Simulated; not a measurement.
# A low-energy model for MnS (Fm-3m): bands, U and J

Aim: U, U′ and J for the Mn d shell of MnS (Fm-3m).

Calculated with an electronic-structure code; non-magnetic PBE, then constrained RPA, plane waves, PAW.

The database entry behind the starting cell differs from later determinations by our own check (an axis about 0.2 % short against later determinations), so it need not match the best structure at ambient conditions.

### Step 1. The starting structure

It takes space group Fm-3m (No. 225, cubic). Conventional cell: a = 5.209 Å, b = 5.209 Å, c = 5.209 Å, α = 90.00°, β = 90.00°, γ = 90.00°. Nearest to Mn lie 6 S at 2.60 Å. S has 6 Mn at 2.60 Å nearest. Farther neighbours and most contacts between anions are not listed.

The cell and positions come from the Crystallography Open Database and are kept as given unless a step says otherwise. The program's search for lower electronic states was switched off, so nothing shows that the state found is the lowest. The default PAW set here is soft_2. Its files were made with PBE.

### Step 2. PBE bands and orbital weights

This step: DFT, PBE, plane waves, PAW.

input.yaml

```yaml
crystal:
  lattice:
    - [0.0, -2.6045, -2.6045]
    - [2.6045, 0.0, -2.6045]
    - [2.6045, -2.6045, 0.0]
  atoms:
    - { symbol: Mn, position: [0.0, 0.0, 0.0] }
    - { symbol: S, position: [0.5, 0.5, 0.5] }
kpoints:
  mp_grid: { grid: [12, 12, 12] }
  band_path:
    path:
      - [[0.0, 0.0, 0.0], [0.5, 0.0, 0.5], [0.625, 0.25, 0.625]]
      - [[0.375, 0.375, 0.75], [0.0, 0.0, 0.0], [0.5, 0.5, 0.5], [0.5, 0.25, 0.75], [0.5, 0.0, 0.5]]
    npoints: 10
hamiltonian:
  xc: pbe
scf:
  occupations: { method: gaussian, width: 0.08 }
  n_extra_bands: 19
  max_iter: 150
  lower_state_search: "off"
output:
  eigenvalues: true
  fatbands: true
  write_density: true
  write_potential: true
  elf: true
  volumetric_format: npy
```

Run with:

```console
> dft run input.yaml --threads 4 --pin off --max-ram 14745MiB --backend cpu --events-out ev --progress --plain --runs-dir out
```

Numbers of over 12 decimals in the logs are rounded to 6 here.

Output:

```text
scf.n_extra_bands = 19 over 11 filled bands (N_el = 21.0): the run solves 30 bands
Engine: dft, aarch64-unknown-linux-gnu
Pseudopotentials: kind: paw
Pseudopotential: Mn, paw, valence charge 15, recommended cutoff 420 eV (normal), Mn.paw
Pseudopotential: S, paw, valence charge 6, recommended cutoff 420 eV (normal), S.paw
Functional definition: PBE
  parameter kappa = 0.804
  parameter beta = 0.066725
  exchange = pbe_x(kappa = kappa, mu = beta*pi^2/3)
  correlation = pbe_c(beta = beta)
Crystal: 2 atoms, lattice volume = 35.335 Å³
Basis set: ecut = 420 eV, 701 PW (Γ)
Bands: 30, of which v1, the nominal top of the filled ones, is band 11 counted from 1 (10 counted from 0)
Symmetry: 48 space group operations
Space group: Fm-3m (ITA 225), of the structure as read, at distance tolerance 3.3e-5 Å
k-points: 72 of 1728
Non-local potential: Mn, projectors of the file, l = 0: 3, l = 1: 2, l = 2: 3, l = 3: 1
Non-local potential: S, projectors of the file, l = 0: 2, l = 1: 2, l = 2: 2
PAW form: soft (Blöchl's): semilocal exchange-correlation on the pseudo side does not see the compensation charge
PAW one-centre angular grid: Mn, 590 points (default); XC on 64 Gauss nodes
PAW one-centre angular grid: S, 110 points (default); XC on 64 Gauss nodes
Initial density: superposition of atomic densities (neutral atoms: chi_scale 0, normalization atom), corrected by the library's trained network
Initial wavefunctions: pseudopotential atomic-orbital guess
Functional: x = pbe(κ = 0.804, μ = 0.219515), c = pbe(β = 0.066725)
SCF iter   1: F=—  HF=-4799.663008 eV  |F-HF|=—  |Δ(HF+E_count)|=         —  Δρ=1.70e-3  dr2=1.24e-3  ethr=1.77e-3  ⟨swp⟩=4.9  Hψ=9516  notcnv=0  defer=362
preconditioner: auto → Kerker (q_TF=auto, 2.502 Å⁻¹)  [metal: Δε(μ)=0.003 eV  Ē_g=19.340 eV  σ=0.080 eV  W_gap=0.02  n_scr=14 (ndim 8)  ℏωp=22.5 eV  f_vac=0.000  D(μ)=11.78/eV (n_scr^D=282)]
SCF iter   2: F=—  HF=-4799.663236 eV  |F-HF|=—  |Δ(HF+E_count)|=   2.28e-4  Δρ=5.65e-4  dr2=1.43e-4  ethr=5.90e-6  ⟨swp⟩=1.9  Hψ=2944  notcnv=0  defer=639
SCF iter   3: F=—  HF=-4799.663311 eV  |F-HF|=—  |Δ(HF+E_count)|=   7.50e-5  Δρ=2.68e-4  dr2=3.67e-5  ethr=6.83e-7  ⟨swp⟩=2.7  Hψ=1863  notcnv=0  defer=639
SCF iter   4: F=—  HF=-4799.663311 eV  |F-HF|=—  |Δ(HF+E_count)|=   5.97e-7  Δρ=8.19e-5  dr2=2.21e-6  ethr=1.75e-7  ⟨swp⟩=1.7  Hψ=1595  notcnv=0  defer=639
iter 5 did not close the SCF: its close was put off for the readings that it lacked (scf_convergence_deferred on its scf_iter line)
SCF iter   5: F=-4799.663311 eV  HF=-4799.663311 eV  |F-HF|=7.49e-8  |Δ(HF+E_count)|=   8.19e-8  Δρ=1.77e-5  dr2=8.51e-8  ethr=1.05e-8  ⟨swp⟩=2.2  Hψ=1619  notcnv=0  defer=639
SCF iter   6: F=-4799.663311 eV  HF=-4799.663311 eV  |F-HF|=5.36e-9  |Δ(HF+E_count)|=   9.26e-8  Δρ=6.23e-6  dr2=1.14e-8  ethr=4.05e-10  ⟨swp⟩=6.0  Hψ=10659  notcnv=0
SCF 1 converged in 6 iterations: F = -4799.663311 eV  dr2 = 1.14e-8
  greatest PAW one-centre occupation: 1.000 electrons in one spin orbital (limit 2), on the Mn atom at site 0 (counted from 0), in its partial waves of l = 1
NSCF: frozen V_eff on 62 k-points
SCF converged after 6 iterations
Free energy (F): -4799.663311 eV
Harris-Foulkes:  -4799.663311 eV  (|F-HF|=5.36e-9)
Internal energy: -4799.625590 eV  (E = F + TS)
E sigma→0 (E₀):  -4799.644451 eV
Entropy (-TS):   -0.037721 eV (-18.861 meV/atom)
Fermi energy:    9.746821 eV
--- Per-component energies (eV) ---
  E_band       = -293.009684
  E_kinetic    = 407.236039
  E_local      = -2455.156784  (includes V_loc(G=0)·N_el)
  E_nonlocal   = 275.136754
  E_hartree    = 1008.830221
  E_xc         = -206.786078
  E_vxc        = -227.665813  (∫ρ·V_xc dr)
  E_paw        = -1903.771560  (= ΣΔE_a)
  E_vpaw       = -310.215100  (= ΣTr[D̂ρ^β])
  E_aug_tail   = -0.000007  (compensation charges beyond the density's cutoff)
  E_ewald      = -1925.114175
  E_smearing   = -0.037721  (= −TS)
  E_closure    = -0.000000  (closes the sum)
  Σ components = -4799.663311   (vs F -4799.663311, Δ=0.00e0)
--- Band table (eV; the first three rows and the last of 72) ---
  k-point 0: bands = [... 7 lower, 8.0745, 8.8749, 8.8749, 8.8749, 8.9504, 8.9504, 12.3080, 19.1373, ... 15 higher]
  k-point 1: bands = [... 7 lower, 7.7202, 8.9262, 8.9262, 9.0537, 9.3411, 9.3411, 12.7353, 18.5217, ... 15 higher]
  k-point 2: bands = [... 7 lower, 7.1949, 9.0444, 9.0444, 9.2305, 9.9961, 9.9961, 13.5968, 17.6748, ... 15 higher]
  k-point 71: bands = [... 7 lower, 5.4960, 9.4935, 9.4935, 9.7755, 9.8894, 9.9012, 14.9122, 17.3165, ... 15 higher]
```

It took 1.7 s on 4 threads of Arm Neoverse V1, shared host; peak memory 0.35 GiB.

The electronic bands at the labelled points (eV, zero at the Fermi level):

| point | band 7 | band 8 | band 9 | band 10 | band 11 | band 12 | band 13 | band 14 |
| --- | --- | --- | --- | --- | --- | --- | --- | --- |
| Γ | -1.67 | -1.67 | -0.87 | -0.87 | -0.87 | -0.80 | -0.80 | 2.56 |
| halfway | -2.74 | -2.74 | -1.27 | -0.63 | 0.05 | 0.05 | 0.48 | 4.81 |
| X | -3.14 | -3.14 | -1.65 | -0.46 | 0.03 | 0.03 | 0.34 | 2.04 |
| halfway | -3.79 | -3.26 | -1.29 | -0.17 | 0.00 | 0.04 | 0.32 | 2.58 |
| U | -4.77 | -3.48 | -0.77 | -0.07 | 0.09 | 0.25 | 0.53 | 3.64 |
| jump to K | -4.77 | -3.48 | -0.77 | -0.07 | 0.09 | 0.25 | 0.53 | 3.64 |
| halfway | -3.36 | -3.30 | -0.54 | -0.35 | -0.01 | 0.02 | 1.71 | 5.24 |
| Γ | -1.67 | -1.67 | -0.87 | -0.87 | -0.87 | -0.80 | -0.80 | 2.56 |
| halfway | -3.01 | -3.01 | -0.53 | -0.53 | -0.35 | 0.90 | 0.90 | 4.37 |
| L | -3.64 | -3.64 | -0.16 | -0.16 | 0.08 | 2.06 | 2.06 | 3.53 |
| halfway | -4.17 | -3.67 | -0.29 | -0.22 | 0.02 | 0.84 | 1.14 | 5.33 |
| W | -4.69 | -4.25 | -0.25 | -0.25 | 0.03 | 0.14 | 0.15 | 5.17 |
| halfway | -3.82 | -3.78 | -0.97 | -0.13 | 0.00 | 0.03 | 0.30 | 3.19 |
| X | -3.14 | -3.14 | -1.65 | -0.46 | 0.03 | 0.03 | 0.34 | 2.04 |

Of the projections kept (Mn 3d, S 3p), the largest for each band there; the rest of the weight can lie on other orbitals:

```
point     band 7     band 8      band 9     band 10     band 11     band 12     band 13     band 14
    Γ  S 3p 0.99  S 3p 0.99  Mn 3d 0.97  Mn 3d 0.97  Mn 3d 0.97  Mn 3d 0.98  Mn 3d 0.98           -
    X  S 3p 0.98  S 3p 0.98  Mn 3d 0.94  Mn 3d 0.98  Mn 3d 1.00  Mn 3d 1.00  Mn 3d 0.89  Mn 3d 0.03
    U  S 3p 0.77  S 3p 0.77  Mn 3d 0.89  Mn 3d 1.00  Mn 3d 0.95  Mn 3d 0.86  Mn 3d 0.75   S 3p 0.12
    K  S 3p 0.77  S 3p 0.77  Mn 3d 0.89  Mn 3d 1.00  Mn 3d 0.95  Mn 3d 0.86  Mn 3d 0.75   S 3p 0.12
    Γ  S 3p 0.99  S 3p 0.99  Mn 3d 0.97  Mn 3d 0.97  Mn 3d 0.97  Mn 3d 0.98  Mn 3d 0.98           -
    L  S 3p 0.60  S 3p 0.60  Mn 3d 1.00  Mn 3d 1.00  Mn 3d 0.91  Mn 3d 0.60  Mn 3d 0.60           -
```

Valence density in the ac plane of the conventional cell at fractional y = 0.000, with atoms of Mn and S within 0.2 Å of it. It is the smooth field of the valence electrons, not physical close to the nuclei.

Ten steps, logarithmic in the rise over the least value, from '0' (0 e/Å³) to '9' (22 e/Å³), each cell a mean:
```
97212332321158
53101233310024
11000112100001
11000011000011
32100244310123
23211589621233
13311599731232
33211477520133
22100122100012
11000011100001
21000122210012
75201333321136
97312321321159
```
Columns run along a (5.2 Å), rows up along c (5.2 Å), edges of the conventional cell, whose origin can differ from the input's. Atoms in or near the plane, at fractional coordinates: Mn at (0.50, 0.50), Mn at (0.00, 0.00), S at (0.00, 0.50), S at (0.50, 0.00).

Electrostatic potential energy in the ac plane of the conventional cell at fractional y = 0.000, with atoms of Mn and S within 0.2 Å of it. With pseudopotentials it is smooth inside the atoms' cores, unlike the true potential.

Ten even steps from '_' (-44 eV) to '@' (12 eV), each cell a mean:
```
__::**@@%%==::----##@@%%==__
--**%%@@@@##++==**%%@@@@##==
%%@@@@@@@@@@%%%%@@@@@@@@@@%%
%%@@@@@@@@@@%%%%@@@@@@@@@@@@
++**@@@@@@##++==**%%@@@@%%++
----##@@%%==____::##@@%%==::
==::**@@%%--____..**@@%%==--
--==%%@@%%++::..--##@@@@**--
##%%@@@@@@%%##**%%@@@@@@%%##
@@@@@@@@@@@@@@@@@@@@@@@@@@@@
##%%@@@@@@@@%%##%%@@@@@@%%##
..==##@@@@**----==%%@@%%++::
__..**@@%%==--==::**@@%%--__
```
Columns run along a (5.2 Å; values clipped at the 3rd and 97th percentile), rows up along c (5.2 Å), edges of the conventional cell, whose origin can differ from the input's. Atoms in or near the plane, at fractional coordinates: Mn at (0.50, 0.50), Mn at (0.00, 0.00), S at (0.00, 0.50), S at (0.50, 0.00).

### Step 3. Constrained RPA: Mn d, bands v3 to c2, 6×6×6 mesh, medium accuracy

Constrained RPA screens the interaction with every transition except those inside the target bands, which a later many-body model would treat itself.

This step: constrained RPA on PBE, plane waves, PAW.

input.yaml, the sections that differ from step 2:

```yaml
kpoints:
  mp_grid: { grid: [12, 12, 12] }
output:
  crpa:
    kmesh: [6, 6, 6]
    target_bands: [v3, c2]
    projections: [{ species: Mn, l: d, shell: 3 }]
  local_orbitals:
    kmesh: [6, 6, 6]
    orbitals: [{ species: Mn, l: d, shell: 3 }]
    window: { bands: [v3, c2] }
    seedname: lo
# crystal, hamiltonian, scf: as in step 2
```

Output:

```text
[...]
Crystal: 2 atoms, lattice volume = 35.335 Å³
Basis set: ecut = 420 eV, 701 PW (Γ)
Bands: 30, of which v1, the nominal top of the filled ones, is band 11 counted from 1 (10 counted from 0)
Symmetry: 48 space group operations
[...]
k-points: 72 of 1728
[...]
SCF iter   1: F=—  HF=-4799.663005 eV  |F-HF|=—  |Δ(HF+E_count)|=         —  Δρ=1.70e-3  dr2=1.24e-3  ethr=1.77e-3  ⟨swp⟩=4.9  Hψ=9516  notcnv=0  defer=362
[...]
SCF iter   6: F=-4799.663311 eV  HF=-4799.663311 eV  |F-HF|=5.38e-9  |Δ(HF+E_count)|=   9.26e-8  Δρ=6.23e-6  dr2=1.14e-8  ethr=4.06e-10  ⟨swp⟩=6.0  Hψ=10639  notcnv=0
SCF 1 converged in 6 iterations: F = -4799.663311 eV  dr2 = 1.14e-8
[...]
NSCF: frozen V_eff on 19 k-points
[...]
cRPA screening: q 1/216
cRPA screening: q 2/216
cRPA screening: q 10/216 (q-point 3)
cRPA screening: q 18/216 (q-point 4)
cRPA screening: q 22/216 (q-point 8)
cRPA screening: q 28/216 (q-point 9)
cRPA screening: q 52/216 (q-point 10)
cRPA screening: q 76/216 (q-point 11)
cRPA screening: q 100/216 (q-point 12)
cRPA screening: q 112/216 (q-point 15)
cRPA screening: q 118/216 (q-point 16)
cRPA screening: q 142/216 (q-point 17)
cRPA screening: q 154/216 (q-point 22)
cRPA screening: q 157/216 (q-point 52)
cRPA screening: q 181/216 (q-point 53)
cRPA screening: q 205/216 (q-point 59)
SCF converged after 6 iterations
Free energy (F): -4799.663311 eV
[...]
Internal energy: -4799.625590 eV  (E = F + TS)
E sigma→0 (E₀):  -4799.644451 eV
Entropy (-TS):   -0.037721 eV (-18.861 meV/atom)
Fermi energy:    9.746821 eV
[...]
--- Band table (eV; the first three rows and the last of 72) ---
  k-point 0: bands = [... 7 lower, 8.0745, 8.8749, 8.8749, 8.8749, 8.9504, 8.9504, 12.3080, 19.1373, ... 15 higher]
  k-point 1: bands = [... 7 lower, 7.7202, 8.9262, 8.9262, 9.0537, 9.3411, 9.3411, 12.7353, 18.5217, ... 15 higher]
  k-point 2: bands = [... 7 lower, 7.1949, 9.0444, 9.0444, 9.2305, 9.9961, 9.9961, 13.5968, 17.6748, ... 15 higher]
  k-point 71: bands = [... 7 lower, 5.4960, 9.4935, 9.4935, 9.7755, 9.8894, 9.9012, 14.9122, 17.3165, ... 15 higher]
--- cRPA (band scheme, projected local orbitals): target bands 9..13 (1-based), 5 Wannier function(s), 6×6×6 mesh, 26 bands' worth read of 31 solved, ecut_chi 136.0 eV, v(q+G=0) probe_charge, pair densities all_electron ---
  bands read: the sum over 26 bands ends inside a degenerate multiplet in 1 slot, whose members it reads at an even weight; the widest, k=0: bands 25 to 27 (counted from 1) at 2/3 each
  χ-basis size per q: N_G = 116..138
  window electrons = 5.0000, filled by tetrahedron_uncorrected; constrained ε̄⁻¹(q = 0, 0) head = 0.161018; min gauge Gram eig = 0.5857
  Kanamori averages over each shell's own Wannier functions (sites counted from 0, functions from 1):
    Site 0, 3D, 5 of 5 d orbitals (Wannier functions 1, 2, 3, 4, 5; wannier90's mr 1, 2, 3, 4, 5):
      screened: U = 3.5257 eV, U' = 2.5726 eV, J = 0.4703 eV
      screened d-shell averages: U_bar = F0 = 2.7632 eV, J_bar = 0.6609 eV
      screened, to within: U = 8.0e-3 eV, U' = 8.0e-3 eV, J = 6.6e-4 eV
      screened d-shell averages, to within: U_bar = 6.9e-3 eV, J_bar = 9.4e-4 eV
      bare: V = 18.1265 eV, V' = 16.8534 eV, J = 0.6007 eV
      bare d-shell averages: V_bar = F0 = 17.1080 eV, J_bar = 0.8553 eV
  Hermiticity witness max|P − P†| over intra, direct and exchange elements: 1.42e-14 eV (screened), 1.32e-23 eV (bare)
  Reality witness max|Im| over intra, direct and exchange elements: 3.15e-19 eV (screened), 5.00e-19 eV (bare)
```

Wall time 2.5 min (4 threads); peak memory 0.51 GiB.

Numbers from this step:

- U: 3.526 eV
- U prime (inter-orbital): 2.573 eV
- J: 0.4703 eV
- bare V: 18.13 eV
- bare J: 0.6007 eV
- stated bound on U: 0.007967 eV
- U over bare V: 0.1945
- electrons in the window: 5.000
- head of the constrained inverse dielectric matrix: 0.1610
- least eigenvalue of the projection's overlap: 0.5857
- target functions: 5
- bands in the sums: 26
- r.m.s. miss of the model bands: 0.02852 eV
- width of the target bands: 3.703 eV
- weight of the projected orbitals in the window: 0.8858

On the Mn d shell, screening brings the on-site interaction from 18.1 eV down to U = 3.53 eV.

Kanamori averages over each shell's functions. Crpa shells, by row:

| site | element | shell | orbitals | U (eV) | U' (eV) | J (eV) | bare V (eV) | bare V' (eV) | bare J (eV) | bound on U (eV) |
| --- | --- | --- | --- | --- | --- | --- | --- | --- | --- | --- |
| 1 | Mn | 3D | 5 | 3.526 | 2.573 | 0.4703 | 18.13 | 16.85 | 0.6007 | 0.007967 |

Density-density elements U_iijj, eV. U matrix, by row:

```csv
orbital,Mn1 dz2,Mn1 dxz,Mn1 dyz,Mn1 dx2-y2,Mn1 dxy
Mn1 dz2,3.085,2.682,2.682,2.12,2.34
Mn1 dxz,2.682,3.82,2.733,2.454,2.733
Mn1 dyz,2.682,2.733,3.82,2.454,2.733
Mn1 dx2-y2,2.12,2.454,2.454,3.085,2.796
Mn1 dxy,2.34,2.733,2.733,2.796,3.82
```

Exchange elements U_ijji, eV. J matrix, by row:

```
   orbital  Mn1 dz2  Mn1 dxz  Mn1 dyz  Mn1 dx2-y2  Mn1 dxy
   Mn1 dz2        -     0.37     0.37       0.482    0.546
   Mn1 dxz     0.37        -     0.55       0.487     0.55
   Mn1 dyz     0.37     0.55        -       0.487     0.55
Mn1 dx2-y2    0.482    0.487    0.487           -    0.311
   Mn1 dxy    0.546     0.55     0.55       0.311        -
```

Projected local orbitals of the target window. The electronic bands at the labelled points (eV, zero at the Fermi level; # counts the bands kept):

```
    point     #1     #2     #3     #4     #5
        Γ  -0.87  -0.87  -0.87  -0.80  -0.80
  halfway  -1.24  -0.71   0.08   0.08   0.43
        X  -1.65  -0.46   0.03   0.03   0.34
  halfway  -1.30  -0.17   0.00   0.04   0.35
        U  -0.74  -0.07   0.08   0.28   0.52
jump to K  -0.74  -0.07   0.08   0.28   0.52
  halfway  -0.55  -0.38  -0.02   0.03   1.73
        Γ  -0.87  -0.87  -0.87  -0.80  -0.80
  halfway  -0.54  -0.54  -0.33   0.96   0.96
        L  -0.16  -0.16   0.08   2.06   2.06
  halfway  -0.29  -0.21   0.02   0.84   1.15
        W  -0.24  -0.24   0.03   0.10   0.12
  halfway  -1.00  -0.11  -0.01   0.03   0.32
        X  -1.65  -0.46   0.03   0.03   0.34
```

The same for Kohn-Sham, solved directly:

```csv
point,#1,#2,#3,#4,#5
Γ,-0.87,-0.87,-0.87,-0.80,-0.80
X,-1.65,-0.46,0.03,0.03,0.34
U,-0.77,-0.07,0.09,0.25,0.53
K,-0.77,-0.07,0.09,0.25,0.53
Γ,-0.87,-0.87,-0.87,-0.80,-0.80
L,-0.16,-0.16,0.08,2.06,2.06
W,-0.25,-0.25,0.03,0.14,0.15
X,-1.65,-0.46,0.03,0.03,0.34
```

The first set of electronic bands as a text plot (rows in eV):

```
    2.0 |                    ***                ***
    1.8 |                                      *   *
    1.7 |                       *                  **
    1.5 |                   *                 *
    1.4 |                                    *      **
    1.2 |                        *                    *
    1.1 |                  *                         *
    0.9 |                                   *         **
    0.7 |
    0.6 |       ****      *       **       *           **
    0.4 |      *    *                                   *
    0.3 |    **      ******                                 *****
    0.1 |   *  *****    ********          *     ****     ***
    0.0 |    **     *******  ********          *    *************
   -0.2 |  *           *   ****  *           *********** ***  *
   -0.3 |   *               *****   *    *  * *      ***** *   *
   -0.5 |  *     ******    *   *****      ****                  *
   -0.6 | ***  **                *****  ** *                *
   -0.8 |**  **          **       *********                  *
   -1.0 | **
   -1.1 |   ***         *
   -1.3 |      *       *                                      *
   -1.4 |       *
   -1.6 |        ******                                        **
         Γ           X  U|K            Γ         L        W     X
```

Onsite levels, by row:

```csv
orbital,level less Fermi level (eV)
Mn1 dz2,0.6052
Mn1 dxz,-0.2173
Mn1 dyz,-0.2173
Mn1 dx2-y2,0.6052
Mn1 dxy,-0.2173
```

Largest distinct elements between sites. Hoppings, by row:

| from | to | cell | distance (Å) | t (eV) |
| --- | --- | --- | --- | --- |
| Mn1 dz2 | Mn1 dz2 | 1 1 -1 | 5.209 | -0.3351 |
| Mn1 dx2-y2 | Mn1 dx2-y2 | 1 -1 -1 | 5.209 | -0.2532 |
| Mn1 dx2-y2 | Mn1 dz2 | -1 1 -1 | 5.209 | -0.1419 |
| Mn1 dyz | Mn1 dyz | 1 0 0 | 3.683 | -0.1397 |
| Mn1 dz2 | Mn1 dxy | 0 0 -1 | 3.683 | 0.0974 |
| Mn1 dz2 | Mn1 dz2 | 1 -1 1 | 5.209 | -0.0893 |
| Mn1 dxz | Mn1 dx2-y2 | 0 1 0 | 3.683 | -0.0844 |
| Mn1 dx2-y2 | Mn1 dx2-y2 | -2 2 0 | 7.367 | 0.0715 |
| Mn1 dxz | Mn1 dxz | 1 1 -1 | 5.209 | -0.0698 |
| Mn1 dx2-y2 | Mn1 dx2-y2 | -1 1 0 | 3.683 | -0.0638 |
| Mn1 dxz | Mn1 dz2 | 1 0 -1 | 3.683 | 0.0487 |
| Mn1 dz2 | Mn1 dz2 | 0 2 0 | 7.367 | 0.0472 |

(Part 1 of 2 ends here.)

[Paths, hosts, dates, memory and timing lines, banners, echoed tables and standing remarks are left out of the program output.]

[Logs are printed without paths, hosts, clocks, repeated set-up lines and the standing remarks that a program may print on its own settings, such as how far it seeks lower states.]

[Runs of the session that timed out or met a known fault of the program may be left out.]

[Hosts, paths, dates, database ids (printed as entryN), source tags and the programs' standing remarks are cut or masked in the printed files.]
